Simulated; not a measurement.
# Angle-resolved view of bilayer YBrO, part 4 of 4

How far below the vacuum do the levels of bilayer YBrO lie, and where along the normal do they sit?

DFT, r2SCAN, plane-wave PAW, default files, scalar-relativistic (the session's first sound run).

So far, ionisation potential, upper face (eV): step 3 (relaxing the atoms, r2SCAN) 7.66; step 4 (bands by layer, r2SCAN) 7.66; step 5 (with spin–orbit coupling, r2SCAN spin-orbit) 7.49; step 6 (maps in the surface zone, r2SCAN) 7.66.

## Step 7: Spin texture

This step: DFT, r2SCAN, plane-wave PAW, default files, with spin-orbit coupling.

Spinor states on a small grid round the zone centre. With an inversion centre and no moments every level is a pair of opposite spins, so no net spin is expected.

Input file input.yaml:

```yaml
crystal:
  lattice:
    - [3.8326794257, 0.0, 0.0]
    - [-1.9163397129, 3.3191977472, 0.0]
    - [0.0, 0.0, 31.7173756959]
  atoms:
    - { symbol: Br, position: [0.3333333333, 0.6666666667, 0.7609270682] }
    - { symbol: "Y", position: [0.0, 0.0, 0.7004638139] }
    - { symbol: O, position: [0.6666666667, 0.3333333333, 0.6826616234] }
    - { symbol: O, position: [0.0, 0.0, 0.6291453948] }
    - { symbol: "Y", position: [0.6666666667, 0.3333333333, 0.611351814] }
    - { symbol: Br, position: [0.3333333333, 0.6666666667, 0.5510072236] }
    - { symbol: Br, position: [0.6666666667, 0.3333333333, 0.4489927764] }
    - { symbol: "Y", position: [0.3333333333, 0.6666666667, 0.388648186] }
    - { symbol: O, position: [0.0, 0.0, 0.3708546052] }
    - { symbol: O, position: [0.3333333333, 0.6666666667, 0.3173383766] }
    - { symbol: "Y", position: [0.0, 0.0, 0.2995361861] }
    - { symbol: Br, position: [0.6666666667, 0.3333333333, 0.2390729318] }
kpoints:
  mp_grid: { grid: [12, 12, 1] }
  band_path:
    path:
      - [-0.1524975, -0.0558179, 0.0]
      - [-0.1143731, -0.0748801, 0.0]
      - [-0.0762487, -0.0939423, 0.0]
      - [-0.0381244, -0.1130045, 0.0]
      - [0.0, -0.1320667, 0.0]
      - [0.0381244, -0.1511289, 0.0]
      # [... 73 more points ...]
      - [0.1143731, 0.0748801, 0.0]
      - [0.1524975, 0.0558179, 0.0]
    npoints: 1
scf:
  occupations: { method: fermi_dirac, width: 0.02 }
  n_extra_bands: 28
hamiltonian:
  xc: r2scan
  pseudopotentials: { kind: paw_fr }
output:
  forces: true
  write_potential: true
  volumetric_format: []
  fatbands: true
magnetization:
  noncollinear: true
  spin_orbit: true
```

Command:

```sh
dft run input.yaml --threads 4 --pin off --max-ram 8192MiB --backend cpu --events-out ev --progress --plain --runs-dir out
```

Numbers of over 12 decimals in the logs are rounded to 6 here.

The log of the run:

```text
[...]
Crystal: 12 atoms, lattice volume = 403.490 Å³
Basis set: ecut = 500 eV, 10129 PW (Γ), exchange–correlation on 120×120×960 points (64 copies of the dense FFT grid, shifted against one another)
Bands: 124, of which v1, the nominal top of the filled ones, is band 96 counted from 1 (95 counted from 0)
Symmetry: 12 space group operations + 12 with time reversal
[...]
k-points: 19 of 144
Projection manifold: j_resolved (fully-relativistic pseudo-atomic orbitals)
[...]
SCF iter   1: F=—  HF=-28889.954750 eV  |F-HF|=—  |Δ(HF+E_count)|=         —  Δρ=8.60e-2  dr2=3.79e1  dr2_τ=6.82e-1  dr2_m=0.00e0 (ungated)  ethr=3.10e-3  |M|=0.00e0 ∫|m|=0.00e0 μB  |m|>n=0.0e0 m-floor=0.0e0 τ_xc=0.0e0  β_m=0.30  ⟨swp⟩=7.4  Hψ=6162  notcnv=0  defer=170
[...]
SCF iter  10: F=-28880.331170 eV  HF=-28880.331170 eV  |F-HF|=3.68e-9  |Δ(HF+E_count)|=   6.81e-8  Δρ=2.06e-6  dr2=1.66e-8  dr2_τ=3.79e-10  dr2_m=0.00e0 (ungated)  ethr=1.04e-10  |M|=0.00e0 ∫|m|=0.00e0 μB  |m|>n=0.0e0 m-floor=0.0e0 τ_xc=0.0e0  ⟨swp⟩=24.1  Hψ=12513  notcnv=0
SCF 1 converged in 10 iterations: F = -28880.331170 eV  dr2 = 1.66e-8
[...]
SCF converged after 10 iterations
Magnetization: |M| = 0.0000 μB,  M = (+0.0000, +0.0000, +0.0000) μB
Absolute magnetization: 0.0000 μB (∫|m|)
  site 0: m = (+0.0000, +0.0000, +0.0000) μB, |m| = 0.0000 μB  (R = 1.21 Å)
  site 1: m = (+0.0000, +0.0000, +0.0000) μB, |m| = 0.0000 μB  (R = 0.93 Å)
  site 2: m = (+0.0000, +0.0000, +0.0000) μB, |m| = 0.0000 μB  (R = 0.93 Å)
  site 3: m = (+0.0000, +0.0000, +0.0000) μB, |m| = 0.0000 μB  (R = 0.93 Å)
  site 4: m = (+0.0000, +0.0000, +0.0000) μB, |m| = 0.0000 μB  (R = 0.93 Å)
  site 5: m = (+0.0000, +0.0000, +0.0000) μB, |m| = 0.0000 μB  (R = 1.21 Å)
  site 6: m = (+0.0000, +0.0000, +0.0000) μB, |m| = 0.0000 μB  (R = 1.21 Å)
  site 7: m = (+0.0000, +0.0000, +0.0000) μB, |m| = 0.0000 μB  (R = 0.93 Å)
  site 8: m = (+0.0000, +0.0000, +0.0000) μB, |m| = 0.0000 μB  (R = 0.93 Å)
  site 9: m = (+0.0000, +0.0000, +0.0000) μB, |m| = 0.0000 μB  (R = 0.93 Å)
  site 10: m = (+0.0000, +0.0000, +0.0000) μB, |m| = 0.0000 μB  (R = 0.93 Å)
  site 11: m = (+0.0000, +0.0000, +0.0000) μB, |m| = 0.0000 μB  (R = 1.21 Å)
Free energy (F): -28880.331170 eV
[...]
Internal energy: -28880.331170 eV  (E = F + TS)
E sigma→0 (E₀):  -28880.331170 eV
Fermi energy:    2.674930 eV
[...]
--- Forces (eV/Å), atoms counted from 1 ---
  atom   1  Br    -0.00000000    -0.00000000     0.03468102
  atom   2  Y      0.00000000     0.00000000     0.02133459
  atom   3  O     -0.00000000    -0.00000000     0.00307730
  atom   4  O      0.00000000     0.00000000     0.00159564
  atom   5  Y     -0.00000000    -0.00000000     0.00905796
  atom   6  Br     0.00000000     0.00000000    -0.00208991
  atom   7  Br    -0.00000000    -0.00000000     0.00208991
  atom   8  Y      0.00000000     0.00000000    -0.00905796
  atom   9  O     -0.00000000    -0.00000000    -0.00159564
  atom  10  O      0.00000000     0.00000000    -0.00307730
  atom  11  Y     -0.00000000     0.00000000    -0.02133459
  atom  12  Br     0.00000000     0.00000000    -0.03468102
  max |Σ_I F_I| component: 1.39e-17 eV/Å
--- Band table (eV; the first three rows and the last of 19) ---
  k-point 0: bands = [... 92 lower, 0.6765, 0.6765, 0.7059, 0.7059, 5.2618, 5.2618, 5.3773, 5.3773, ... 24 higher]
  k-point 1: bands = [... 92 lower, 0.6017, 0.6017, 0.6353, 0.6353, 5.3660, 5.3660, 5.4400, 5.4400, ... 24 higher]
  k-point 2: bands = [... 92 lower, 0.4370, 0.4370, 0.4863, 0.4863, 5.5410, 5.5410, 5.5735, 5.5735, ... 24 higher]
  k-point 18: bands = [... 92 lower, -0.3446, -0.3446, -0.3364, -0.3364, 4.6636, 4.6636, 4.6637, 4.6637, ... 24 higher]
```

It took 22 min on 4 threads of Arm Neoverse V1, shared host; peak memory 6.7 GiB.

Numbers from this step:

| Property | Result |
| --- | --- |
| free energy | -28880.3312 eV |
| Fermi energy | 2.675 eV |
| gap on the k-mesh | 3.958 eV |
| ionisation potential, upper face | 7.492 eV |
| upper vacuum level less the lowest empty level (Kohn–Sham affinity) | 3.534 eV |
| ionisation potential, lower face | 7.492 eV |

The spin that the program lists for each member of a degenerate pair is arbitrary, and the pair's sum vanishes, so no texture is drawn.

## Step 8: Another try

In this try the input is made faulty on purpose, to show what that does.

This step: DFT, r2SCAN, plane-wave PAW, default files, scalar-relativistic; changed: kpoints.mp_grid.kspacing = 0.3, scf.max_iter = 75.

Changes to input.yaml since step 7:

```diff
@@ -19,21 +19,10 @@
 kpoints:
-  mp_grid: { grid: [12, 12, 1] }
-  band_path:
-    path:
-      - [-0.1524975, -0.0558179, 0.0]
-      - [-0.1143731, -0.0748801, 0.0]
-      - [-0.0762487, -0.0939423, 0.0]
-      - [-0.0381244, -0.1130045, 0.0]
-      - [0.0, -0.1320667, 0.0]
-      - [0.0381244, -0.1511289, 0.0]
-      # [... 73 more points ...]
-      - [0.1143731, 0.0748801, 0.0]
-      - [0.1524975, 0.0558179, 0.0]
-    npoints: 1
+  mp_grid: { grid: [12, 12, 1], kspacing: 0.3 }
 scf:
   occupations: { method: fermi_dirac, width: 0.02 }
-  n_extra_bands: 28
+  n_extra_bands: 14
+  max_iter: 75
 hamiltonian:
   xc: r2scan
-  pseudopotentials: { kind: paw_fr }
+  pseudopotentials: { kind: paw }
 output:
@@ -42,5 +31,6 @@
   volumetric_format: []
-  fatbands: true
-magnetization:
-  noncollinear: true
-  spin_orbit: true
+  dos:
+    projected: true
+    de: 0.05
+    e_range: [-30, 12]
+    method: { smearing: { sigma: 0.12, scheme: gaussian } }
```

The log of the run:

```text
Error: invalid value for `kpoints.mp_grid.kspacing`: mutually exclusive with `grid` — set one or the other
```

Run time: 0.13 s. Hardware: 4 threads; peak memory 0.092 GiB.

The run ended with an error.

The program's message: “Error: invalid value for `kpoints.mp_grid.kspacing`: mutually exclusive with `grid` — set one or the other”

The change that led to it: kpoints.mp_grid.kspacing = 0.3.

## Step 9: Results

```
ionisation potential          : 7.66 eV
electron affinity (Kohn–Sham) : 3.54 eV
```

In words: The valence top of bilayer YBrO lies 7.66 eV below the vacuum and the lowest empty level 3.54 eV without spin–orbit coupling (7.49 and 3.53 eV with it). The gap on the path is indirect, from Γ to K. At 21.2 eV the valence spectrum has its highest listed peaks within 10.8 eV at 1.0 eV (Br 4p) and 2.7 eV (O 2p). At 1486.7 eV the valence spectrum has its highest listed peaks within 13 eV at 0.8 eV (Br 4p), 0.9 eV (Br 4p), 2.0 eV (Br 4p) and 2.3 eV (Br 4p), and the deeper Y 4p line at 21.1 eV is higher still (without the spin–orbit splitting that a measurement shows). The shell named is the one with most of the intensity, cross sections included, not always the one with most states there. In the main run, from 1486.7 eV towards hard X-rays the Br 4s share grows by 17 points, as its cross section falls more slowly with photon energy than those of the shells it gains on. With spin-orbit coupling on, the ionisation potential moves from 7.66 to 7.49 eV. The structure comes from a computed Materials Project entry, not from a measurement. The affinity uses the Kohn–Sham gap, which is too small, so the true affinity is lower and the true ionisation potential usually higher.

[Logs are printed without paths, hosts, clocks, repeated set-up lines and the standing remarks that a program may print on its own settings, such as how far it seeks lower states.]

[Hosts, paths, dates, database ids (printed as entryN), source tags and the programs' standing remarks are cut or masked in the printed files.]

[Maps of the electrostatic potential energy from the program leave out the sawtooth potential of an applied field or a dipole correction, so their vacuum need not be flat; work functions include it.]
